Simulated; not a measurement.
ReS2 (layers cut from the bulk crystal), computed twice by G0W0.

The cell holds 12 atoms: 8 S and 4 Re. Cell: a = 6.358 Å, b = 6.460 Å, c = 30.200 Å, α = 90.0°, β = 90.0°, γ = 61.2°. It derives from ReS2. Vacuum lies along c.

```xyz
12
Lattice="6.3577 -0.0034 0.0000 3.1191 5.6574 0.0000 0.0000 0.0000 30.2000" Properties=species:S:1:pos:R:3
S     4.6772    4.3508   13.3474
S     7.9552    4.0963   13.5249
S     6.2796    1.4859   13.7403
S     3.2431    1.3166   13.9070
Re    6.1421    3.6216   15.0465
Re    3.3410    3.4759   15.0866
Re    1.4120    0.2413   15.1134
Re    4.9686    0.0922   15.1535
S     1.5099    2.4005   16.2930
S     4.8310    2.2279   16.4597
S     6.2745    5.2749   16.6751
S     3.1950    5.0238   16.8526
```

The structure was relaxed with PBE-D3(BJ). The runs that relaxed it are not among those shown. Spin-orbit coupling is left out unless a run names it.

The first (start PBE, 3×3×1 mesh, 744 empty bands, screening to 45 eV, PAW set soft_1 files; 1 × NVIDIA H100 80GB HBM3 (shared by 6 runs) with 3 threads of AMD EPYC 7R13 (Zen 3), shared host) gave, on its mesh: starting gap 1.47 eV, G0W0 gap 2.24 eV, mean of 1 + 4πα/V (set by the cell height) 2.89, 38 s.

The second gave: starting gap 1.47 eV, G0W0 gap 2.18 eV, mean of 1 + 4πα/V (set by the cell height) 2.92, 24 s.

Q: What was changed in the input? Choose among start, files, mesh, bands and cutoff, frequency model or another key.

Changed: empty bands from 744 to 263 and screening cutoff (eV) from 45.0 to 22.5. The starting gap stayed, which rules out the functional and points to the GW step. Other changes could give like numbers; this is the one that was made.

Limits: not at the basis limit; coarse mesh for a sheet; no spin polarisation; d states lean on the start; no spin-orbit coupling.

[Paths, hosts, dates, memory and timing lines, banners, echoed tables and standing remarks are left out of the program output.]

[Logs are printed without paths, hosts, clocks, repeated set-up lines and the standing remarks that a program may print on its own settings, such as how far it seeks lower states.]

[Runs of the session that timed out or met a known fault of the program may be left out.]

[Cells called generated may have been cut or substituted from an entry of the Crystallography Open Database or the Materials Project.]

[Hosts, paths, dates, database ids (printed as entryN), source tags and the programs' standing remarks are cut or masked in the printed files.]
